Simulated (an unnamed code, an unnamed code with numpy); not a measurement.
# Carriers in SnO2, part 4 of 4

Wanted: the gap, valleys, effective masses and constant-relaxation-time transport of SnO2.

unnamed code; DFT PBEsol, scalar-relativistic, plane waves, PAW; PAW set soft_1.

So far, gap on the ground-state mesh (eV): step 2 (a first look on a coarse mesh) 2.08; step 3 (relaxing the structure) 2.61; step 5 (tighter thresholds) 2.63. The relaxed cell has a = 3.191, c = 12.585 Å (conventional setting).

## (8) Locating the extrema

Input file input.yaml:

```yaml
crystal:
  lattice:
    - [3.1914188699, 0.0, 0.0]
    - [-1.595709435, 2.7638498155, 0.0]
    - [0.0, 0.0, 12.5846724501]
  atoms:
    - { symbol: Sn, position: [0.0, 0.0, 0.5] }
    - { symbol: Sn, position: [0.0, 0.0, 0.0] }
    - { symbol: O, position: [0.6666666667, 0.3333333333, 0.4201144334] }
    - { symbol: O, position: [0.6666666667, 0.3333333333, 0.0798855666] }
    - { symbol: O, position: [0.3333333333, 0.6666666667, 0.5798855666] }
    - { symbol: O, position: [0.3333333333, 0.6666666667, 0.9201144334] }
kpoints:
  mp_grid: { grid: [9, 9, 2] }
hamiltonian:
  xc: pbesol
  pseudopotentials: { kind: paw, paw: { folder: soft_1 }, xc_functional: pbe }
scf:
  occupations: { method: gaussian, width: 0.01 }
  n_extra_bands: 12
output:
  eigenvalues: true
  eigenstates:
    kpoints:
      - [0.244288831, 0.234087734, 0.0]
      - [0.254855318, 0.22880449, 0.0]
      - [0.244288831, 0.24323858, 0.0]
      - [0.244288831, 0.234087734, 0.041666667]
      - [0.251760466, 0.236822542, 0.0]
      - [0.251760466, 0.22388129, 0.0]
      - [0.251760466, 0.230351916, 0.029462783]
      - [0.251760466, 0.230351916, -0.029462783]
      - [0.244288831, 0.24055836, 0.029462783]
      - [0.244288831, 0.24055836, -0.029462783]
      - [0.233722343, 0.239370978, 0.0]
      - [0.244288831, 0.224936887, 0.0]
      - [0.244288831, 0.234087734, -0.041666667]
      - [0.236817196, 0.231352925, 0.0]
      - [0.236817196, 0.244294177, 0.0]
      - [0.236817196, 0.237823551, -0.029462783]
      - [0.236817196, 0.237823551, 0.029462783]
      - [0.244288831, 0.227617108, -0.029462783]
      - [0.244288831, 0.227617108, 0.029462783]
basis:
  ecutwfc: 600.0
checkpoint:
  read: start.run
  write: ck
  compress: false
  write_wavefunctions: false
  write_every: 100000
```

The run is started by

```sh
dft run input.yaml --threads 4 --pin off --max-ram 16384MiB --backend cpu --events-out ev --progress --plain --runs-dir out
```

Numbers of over 12 decimals in the logs are rounded to 6 here.

The program printed:

```text
[...]
Crystal: 6 atoms, lattice volume = 111.004 Å³
Basis set: ecut = 600 eV, 3747 PW (Γ)
Bands: 38, of which v1, the nominal top of the filled ones, is band 26 counted from 1 (25 counted from 0)
Symmetry: 24 space group operations
[...]
k-points: 24 of 162
[...]
--- Band table (eV; the first three rows and the last of 24) ---
  k-point 0: bands = [... 22 lower, 2.0340, 2.0360, 2.0360, 2.2012, 5.3865, 5.6748, 8.4865, 8.6453, ... 8 higher]
  k-point 1: bands = [... 22 lower, 2.0350, 2.0350, 2.1156, 2.1156, 5.5293, 5.5293, 8.5692, 8.5692, ... 8 higher]
  k-point 2: bands = [... 22 lower, 2.1616, 2.1639, 2.3505, 2.4603, 6.0081, 6.2481, 8.9069, 9.1132, ... 8 higher]
  k-point 23: bands = [... 22 lower, 2.5631, 2.5631, 2.6025, 2.6025, 9.2578, 9.2578, 12.7042, 12.7042, ... 8 higher]
[key lines of the parts left out:]
SCF converged after 2 iterations
Free energy (F): -14142.171176 eV
Fermi energy:    4.071412 eV
```

Run time: 3.2 s. Hardware: 4 threads of Arm Neoverse V1, shared host; peak memory 0.52 GiB.

## (9) Effective masses

Central differences along 13 directions give the curvature at each extremum. Two step lengths are used, which the caption names.

input.yaml, the sections that differ from step 8:

```yaml
output:
  eigenvalues: true
  eigenstates:
    kpoints:
      - [0.0, 0.0, 0.0]
      - [0.004063441, -0.00203172, 0.0]
      - [0.0, 0.003519043, 0.0]
      - [0.0, 0.0, 0.016023303]
      - [0.002873286, 0.001051696, 0.0]
      - [0.002873286, -0.003924982, 0.0]
      - [0.002873286, -0.001436643, 0.011330186]
      - [0.002873286, -0.001436643, -0.011330186]
      [... 98 more points cut here ...]
# crystal, kpoints, hamiltonian, scf, basis, checkpoint: as in step 8
```

The program printed:

```text
[...]
Crystal: 6 atoms, lattice volume = 111.004 Å³
Basis set: ecut = 600 eV, 3747 PW (Γ)
Bands: 38, of which v1, the nominal top of the filled ones, is band 26 counted from 1 (25 counted from 0)
Symmetry: 24 space group operations
[...]
k-points: 24 of 162
[...]
SCF iter   2: F=-14142.171176 eV  HF=-14142.171176 eV  |F-HF|=2.09e-9  |Δ(HF+E_count)|=   6.94e-7  Δρ=5.78e-7  dr2=8.05e-10  ethr=1.69e-12  ⟨swp⟩=8.1  Hψ=4171  notcnv=0
SCF 1 converged in 2 iterations: F = -14142.171176 eV  dr2 = 8.05e-10
[...]
SCF converged after 2 iterations
Free energy (F): -14142.171176 eV
[...]
Internal energy: -14142.171176 eV  (E = F + TS)
E sigma→0 (E₀):  -14142.171176 eV
Fermi energy:    4.071412 eV
[...]
--- Band table (eV; the first three rows and the last of 24) ---
  k-point 0: bands = [... 22 lower, 2.0340, 2.0360, 2.0360, 2.2012, 5.3865, 5.6748, 8.4865, 8.6453, ... 8 higher]
  k-point 1: bands = [... 22 lower, 2.0350, 2.0350, 2.1156, 2.1156, 5.5293, 5.5293, 8.5692, 8.5692, ... 8 higher]
  k-point 2: bands = [... 22 lower, 2.1616, 2.1639, 2.3505, 2.4603, 6.0081, 6.2481, 8.9069, 9.1132, ... 8 higher]
  k-point 23: bands = [... 22 lower, 2.5631, 2.5631, 2.6025, 2.6025, 9.2578, 9.2578, 12.7042, 12.7042, ... 8 higher]
```

Elapsed: 11 s, on 4 threads; peak memory 0.66 GiB; 41 s of CPU time.

This step gave:

* gap: 2.623 eV
* least direct gap at the extrema: 3.185 eV

Principal masses from central differences at 0.008 and 0.03 1/Å; none where several bands meet, where no mass tensor could be fitted or where the gap at the point is too small for a parabola. Band extrema:

```csv
band,point,k1,k2,k3,valleys in the zone,degeneracy,E - E_VBM (eV),direct gap there (eV),m1 (m_e),m2 (m_e),m3 (m_e),DOS mass of one valley (m_e),conductivity mass (m_e),non-parabolicity (1/eV)
conduction,Γ,0,0,0,1,1,2.623,3.185,0.335,0.335,1.35,0.532,0.446,-
valence,Γ-K 0.72,0.241,0.2408,0,6,1,0,6.068,2.96,4.88,7.18,4.7,4.4,-
```

Cartesian directions of the cell. Directional masses, by row:

```csv
band,point,branch from the edge,offset from the edge (eV),m along 100 (m_e),m along 010 (m_e),m along 001 (m_e),m along 110 (m_e),m along 101 (m_e),m along 011 (m_e),m along 111 (m_e)
conduction,Γ,1,0,0.335,0.335,1.35,0.335,0.535,0.535,0.447
valence,Γ-K 0.72,1,0,4.21,3.29,7.2,3.04,5.3,4.51,3.77
valence,Γ-K 0.72,2,0.0582,3.8,2.97,-,2.75,20.5,11.7,5.34
```

The band alignment (eV, zero at the valence-band maximum):

```csv
,energy (eV)
conduction Γ,2.62
valence Γ-K 0.72,0.00
valence Γ-K 0.72,-0.06
```

The refined gap is 2.623 eV, 7 meV under the value on the ground-state mesh, which misses an extremum.

## (10) Transport from the interpolated bands

The bands are interpolated by star functions and summed on a fine mesh. With rigid bands and one relaxation time τ, the Seebeck coefficient is free of τ and the conductivities scale with it.

This step: DFT PBEsol, scalar-relativistic, plane waves, PAW; PAW set soft_1 (unnamed code with numpy post-processing).

Numbers from this step:

| Property | Result |
| --- | --- |
| hole density-of-states mass at 300 K | 18.7 m_e, all valleys |
| electron density-of-states mass at 300 K | 0.583 m_e, all valleys; rough where light |
| gap used | 2.623 eV |

Rigid bands, constant relaxation time; rows that the mesh does not resolve are left out; y agrees with x. Transport, by row, the first 40 of 48 rows:

```csv
T (K),"doping (cm^-3, + holes)",mu - E_VBM (eV),S x (uV/K),S z (uV/K),sigma/tau x (1/(Ω m s)),sigma/tau z (1/(Ω m s)),kappa_e/tau x (W/(m K s)),kappa_e/tau z (W/(m K s)),S² sigma/tau x (W/(m K² s)),S² sigma/tau z (W/(m K² s)),"R_H, B along z (cm³/C)",Lorenz number (1e-8 V²/K²),conductivity mass (m_e),minority/majority carriers,mean S with tau ~ 1/DOS (uV/K)
300,-1.00e21,3.156,-17.4,1,6.62e19,3.92e18,4.77e14,2.87e13,2.00e10,4160000,-0.00624,2.4,0.62,1.90e-53,-12.9
300,-3.00e20,2.884,-46.5,-19.5,2.22e19,3.64e18,1.59e14,2.33e13,4.82e10,1.38e9,-0.0208,2.36,0.527,2.40e-48,-19.9
300,-1.00e20,2.758,-80.3,-55.8,7.80e18,1.86e18,5.46e13,1.20e13,5.03e10,5.78e9,-0.0624,2.32,0.485,9.40e-46,-35.8
300,-3.00e19,2.675,-140.2,-131.8,2.40e18,6.74e17,1.53e13,3.53e12,4.71e10,1.17e10,-0.209,2.08,0.464,7.70e-44,-100.7
300,-1.00e19,2.63,-220.6,-221.8,8.09e17,2.23e17,4.74e12,1.10e12,3.93e10,1.10e10,-0.626,1.92,0.459,1.40e-42,-181.6
300,-3.00e18,2.592,-319.7,-324.5,2.44e17,6.58e16,1.37e12,3.17e11,2.49e10,6.93e9,-2.09,1.84,0.459,1.90e-41,-279.6
300,-1.00e18,2.562,-413,-418.9,8.12e16,2.18e16,4.51e11,1.05e11,1.39e10,3.82e9,-6.26,1.82,0.459,1.90e-40,-372.5
300,-1.00e17,2.502,-610.9,-617.3,8.13e15,2.17e15,4.49e10,1.04e10,3.03e9,8.28e8,-62.6,1.81,0.459,1.90e-38,-570.1
300,1.00e17,0.2564,1044,1025,5.17e14,2.59e14,1.78e9,8.41e8,5.64e8,2.72e8,39,1.13,6.54,1.90e-38,995.7
300,1.00e18,0.1969,845.6,826.8,5.17e15,2.59e15,1.78e10,8.41e9,3.70e9,1.77e9,3.9,1.13,6.54,1.90e-40,797.3
300,3.00e18,0.1685,751,732.1,1.55e16,7.76e15,5.34e10,2.52e10,8.75e9,4.16e9,1.3,1.13,6.54,2.10e-41,702.6
300,1.00e19,0.1373,647.2,628.4,5.17e16,2.58e16,1.78e11,8.41e10,2.17e10,1.02e10,0.39,1.13,6.54,1.90e-42,598.9
300,3.00e19,0.1089,552.6,533.8,1.55e17,7.74e16,5.33e11,2.52e11,4.73e10,2.21e10,0.13,1.13,6.55,2.10e-43,504.4
300,1.00e20,0.0775,449.1,430.2,5.15e17,2.57e17,1.77e12,8.39e11,1.04e11,4.75e10,0.0386,1.14,6.57,1.90e-44,401.3
300,3.00e20,0.0483,355,336.1,1.53e18,7.60e17,5.27e12,2.50e12,1.93e11,8.59e10,0.0126,1.14,6.63,2.00e-45,308.3
300,1.00e21,0.0144,252.9,234.2,4.98e18,2.42e18,1.71e13,8.17e12,3.19e11,1.33e11,0.00353,1.14,6.82,1.70e-46,210.2
600,-1.00e21,3.155,-34.7,1.2,6.57e19,3.91e18,9.06e14,5.60e13,7.93e10,5400000,-0.00625,2.3,0.625,1.80e-26,-26.5
600,-3.00e20,2.874,-86.9,-40.1,2.20e19,3.26e18,2.88e14,3.51e13,1.66e11,5.25e9,-0.0208,2.16,0.537,1.40e-23,-49
600,-1.00e20,2.737,-145.3,-106.5,7.65e18,1.61e18,9.88e13,1.58e13,1.61e11,1.83e10,-0.0625,2.1,0.5,5.70e-22,-86.9
600,-3.00e19,2.639,-228.2,-197.3,2.34e18,5.65e17,2.92e13,4.95e12,1.22e11,2.20e10,-0.209,2.01,0.483,1.30e-20,-167.9
600,-1.00e19,2.571,-316,-289.3,7.86e17,1.95e17,9.57e12,1.64e12,7.84e10,1.63e10,-0.626,1.96,0.479,1.40e-19,-256.3
600,-3.00e18,2.505,-417.3,-392.3,2.36e17,5.90e16,2.85e12,4.88e11,4.11e10,9.08e9,-2.09,1.94,0.477,1.70e-18,-357.8
600,-1.00e18,2.446,-511.3,-486.8,7.88e16,1.97e16,9.48e11,1.62e11,2.06e10,4.67e9,-6.26,1.93,0.477,1.60e-17,-451.9
600,-1.00e17,2.327,-709.4,-685.2,7.88e15,1.97e15,9.47e10,1.62e10,3.97e9,9.27e8,-62.6,1.93,0.476,1.60e-15,-650
600,1.00e17,0.5655,1089,1078,3.59e14,1.61e14,1.72e9,6.76e8,4.25e8,1.87e8,28.6,0.782,9.62,1.60e-15,-
600,1.00e18,0.4465,890.2,879.9,3.59e15,1.61e15,1.72e10,6.76e9,2.85e9,1.24e9,2.86,0.782,9.62,1.60e-17,886.4
600,3.00e18,0.3897,795.5,785.3,1.08e16,4.82e15,5.17e10,2.03e10,6.82e9,2.97e9,0.954,0.782,9.62,1.80e-18,791.7
600,1.00e19,0.3274,691.8,681.5,3.59e16,1.61e16,1.72e11,6.76e10,1.72e10,7.46e9,0.286,0.782,9.62,1.60e-19,688
600,3.00e19,0.2705,597.1,586.8,1.08e17,4.82e16,5.17e11,2.03e11,3.84e10,1.66e10,0.0953,0.783,9.63,1.80e-20,593.4
600,1.00e20,0.2081,493.3,483.1,3.58e17,1.60e17,1.72e12,6.75e11,8.71e10,3.74e10,0.0285,0.784,9.65,1.60e-21,489.8
600,3.00e20,0.1506,398.4,388.3,1.07e18,4.76e17,5.17e12,2.02e12,1.70e11,7.18e10,0.00937,0.789,9.71,1.80e-22,395.7
600,1.00e21,0.086,294.1,284.3,3.49e18,1.55e18,1.73e13,6.67e12,3.02e11,1.25e11,0.00269,0.805,9.92,1.50e-23,293.8
900,-1.00e21,3.151,-51.5,-2,6.50e19,3.87e18,1.27e15,7.72e13,1.73e11,16200000,-0.00626,2.17,0.632,2.10e-17,-39
900,-3.00e20,2.857,-119,-60.9,2.16e19,2.89e18,3.90e14,3.94e13,3.06e11,1.07e10,-0.0209,1.97,0.55,3.10e-15,-77.3
900,-1.00e20,2.704,-191.9,-140.3,7.48e18,1.36e18,1.33e14,1.60e13,2.75e11,2.67e10,-0.0626,1.93,0.518,6.60e-14,-131.3
900,-3.00e19,2.583,-284.4,-237.5,2.28e18,4.64e17,4.02e13,5.09e12,1.84e11,2.62e10,-0.209,1.89,0.505,1.00e-12,-219
900,-1.00e19,2.49,-375.4,-330.5,7.63e17,1.60e17,1.34e13,1.72e12,1.08e11,1.75e10,-0.627,1.88,0.501,1.00e-11,-309.2
900,-3.00e18,2.393,-477.8,-433.7,2.29e17,4.87e16,4.01e12,5.16e11,5.24e10,9.16e9,-2.09,1.87,0.5,1.20e-10,-411.4
900,-1.00e18,2.307,-572.1,-528.2,7.65e16,1.63e16,1.34e12,1.72e11,2.50e10,4.55e9,-6.27,1.87,0.499,1.10e-9,-505.6
900,-1.00e17,2.128,-770.3,-726.6,7.65e15,1.63e15,1.34e11,1.72e10,4.54e9,8.61e8,-62.7,1.87,0.499,1.10e-7,-703.8
```

Mean of the diagonal. The Seebeck coefficient by p-type doping:

```csv
p-type doping (cm^-3),300 K (μV/K),600 K (μV/K),900 K (μV/K)
1.0e17,1038,1085,1110
1.0e18,839,887,912
3.0e18,745,792,817
1.0e19,641,688,713
3.0e19,546,594,618
1.0e20,443,490,515
3.0e20,349,395,420
1.0e21,247,291,316
```

The density of states has structure finer than the step of the table below, so its rows give means over 0.1 eV, whole bins alone (the curve runs from -1.5 to 4.12 eV). Peaks (eV: height): -1.30: 13.3, -0.40: 21.2, -0.12: 20.9.

Table of density of states by energy, zero at the valence-band maximum; means over each step:

energy (eV), density of states (states/eV/cell) and a bar:
```
     -1.4        5.8 #########
     -1.3       11.2 #################
     -1.2        4.0 ######
     -1.1        2.6 ####
     -1.0        2.6 ####
     -0.9        0.7 #
     -0.8        0.2 
     -0.7        5.4 ########
     -0.6        8.5 #############
     -0.5       11.4 ##################
     -0.4       14.3 ######################
     -0.3        5.6 #########
     -0.2       10.4 ################
     -0.1       19.5 ##############################
      0.0        4.9 ########
      0.1        0.0 
      0.2        0.0 
      0.3        0.0 
      0.4        0.0 
      0.5        0.0 
      0.6        0.0 
      0.7        0.0 
      0.8        0.0 
      0.9        0.0 
      1.0        0.0 
      1.1        0.0 
      1.2        0.0 
      1.3        0.0 
      1.4        0.0 
      1.5        0.0 
      1.6        0.0 
      1.7        0.0 
      1.8        0.0 
      1.9        0.0 
      2.0        0.0 
      2.1        0.0 
      2.2        0.0 
      2.3        0.0 
      2.4        0.0 
      2.5        0.0 
      2.6        0.0 
      2.7        0.1 
      2.8        0.2 
      2.9        0.2 
      3.0        0.3 
      3.1        0.3 
      3.2        0.3 
      3.3        0.3 #
      3.4        0.3 #
      3.5        0.4 #
      3.6        0.4 #
      3.7        0.4 #
      3.8        0.4 #
      3.9        0.4 #
      4.0        0.5 #
```

Settings: bands on 18×18×4 points, 759 star functions (5 a point), sums on 120×120×24; no shift of the gap.

The thermal density-of-states mass of electrons, 0.58 mₑ, agrees with 0.53 mₑ from the curvature and the valley count.

## (11) Outcome

| Quantity | Value |
| --- | --- |
| gap | 2.623 eV, indirect |
| valence-band maximum | Γ–K at 0.72 |
| conduction-band minimum | Γ |
| electron masses (mₑ) | 0.335, 0.335, 1.35 |
| hole masses (mₑ) | 2.96, 4.88, 7.18 |
| hole valleys | 6 |
| Seebeck coefficient at 300 K, n-type 1e19 cm⁻³ (x, y, z) | -221, -221, -222 µV/K |
| Seebeck coefficient at 300 K, p-type 1e19 cm⁻³ (x, y, z) | 647, 647, 628 µV/K |

**Reading.** SnO2 has an indirect gap of 2.62 eV at this level, from Γ–K at 0.72 to Γ, with conductivity masses of 0.45 mₑ (from the curvature) for electrons and 4.4 mₑ for holes. The conduction valley is strongly anisotropic: its heaviest mass is 4.0 times its lightest. At 1e20 cm⁻³ and 300 K the power factor over τ is larger for holes, by a factor of 2.4; equal relaxation times are assumed, which favours heavy bands. Between 1e17 and 1e18 cm⁻³ the Seebeck coefficient of holes falls by 198 µV/K, the (k/e) ln 10 = 198 µV/K a decade of a non-degenerate gas. At 300 K and 1e18 cm⁻³ the holes give a Lorenz number of 1.13e-8 V²/K², against 1.86e-8 for one parabolic band: bands that are flat along one direction or narrow against kT pull it down (1.49e-8 in two dimensions). Holes this heavy tend to trap themselves as small polarons, for which band transport fails. Semilocal functionals usually give gaps that are too small, and light masses that are too light along with them. Spin–orbit coupling is left out, which can shift and split bands of the heavier elements. The PAW files were made for PBE, whichever functional acts on the valence electrons.

[Launcher and loader lines and one remark on files are left out of these logs.]

[Logs are printed without paths, hosts, clocks, repeated set-up lines and the standing remarks that a program may print on its own settings, such as how far it seeks lower states.]

[Hosts, paths, dates, database ids (printed as entryN), source tags and the programs' standing remarks are cut or masked in the printed files.]
